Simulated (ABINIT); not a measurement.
Planning a run of ABINIT 10.8.3 on CaF2 (Fluorite). The input:

```
acell 3*1.0 Angstrom
rprim 
  0.000000000000 2.731000000000 2.731000000000
  2.731000000000 0.000000000000 2.731000000000
  2.731000000000 2.731000000000 -0.000000000000
ntypat 2
znucl 20 9
natom 3
typat 1 2 2
xred 
  0.000000000000 0.000000000000 0.000000000000
  0.250000000000 0.250000000000 0.250000000000
  0.750000000000 0.750000000000 0.750000000000
pp_dirpath "pseudos"
pseudos "Ca.upf, F.upf"
ecut 36
ngkpt 4 4 4
nshiftk 1
shiftk 0 0 0
kptopt 1
chksymbreak 0
istwfk *1
occopt 1
irdwfk 1
optdriver 4
nband 273
gwcalctyp 0
ecutsigx 36
symsigma 1
nkptgw 2
kptgw 
  0.5000000000 0.5000000000 0.0000000000
  0.0000000000 0.0000000000 0.0000000000
bdgw 
  10 14
  10 15
ecuteps 10
irdscr 1
ppmodel 1
indata_prefix "in"
outdata_prefix "out"
tmpdata_prefix "tmp"
```

```sh
OMP_NUM_THREADS=1 mpirun -n 8 abinit run.abi > log
```

Question: Estimate wall time and host memory on 8 MPI ranks of Arm Neoverse V2, shared host.

It took 28 s; on shared hardware allow 14 s to 56 s. Peak host memory was 2.4 GiB.

[Paths, hosts, dates, memory and timing lines, banners, echoed tables and standing remarks are left out of the program output.]

[Logs are printed without paths, hosts, clocks, repeated set-up lines and the standing remarks that a program may print on its own settings, such as how far it seeks lower states.]

[Runs of the session that timed out or met a known fault of the program may be left out.]

[Hosts, paths, dates, database ids (printed as entryN), source tags and the programs' standing remarks are cut or masked in the printed files.]

[G0W0 gaps are taken among the corrected bands and points alone; a level outside them can change the order at an edge.]

[Where the unnamed code stands beside ABINIT at settings called matched, ABINIT's density can come from a denser mesh and the files from another edition; pairs whose starting gaps differed by over 0.03 eV were left out, so agreement reads better than it is.]
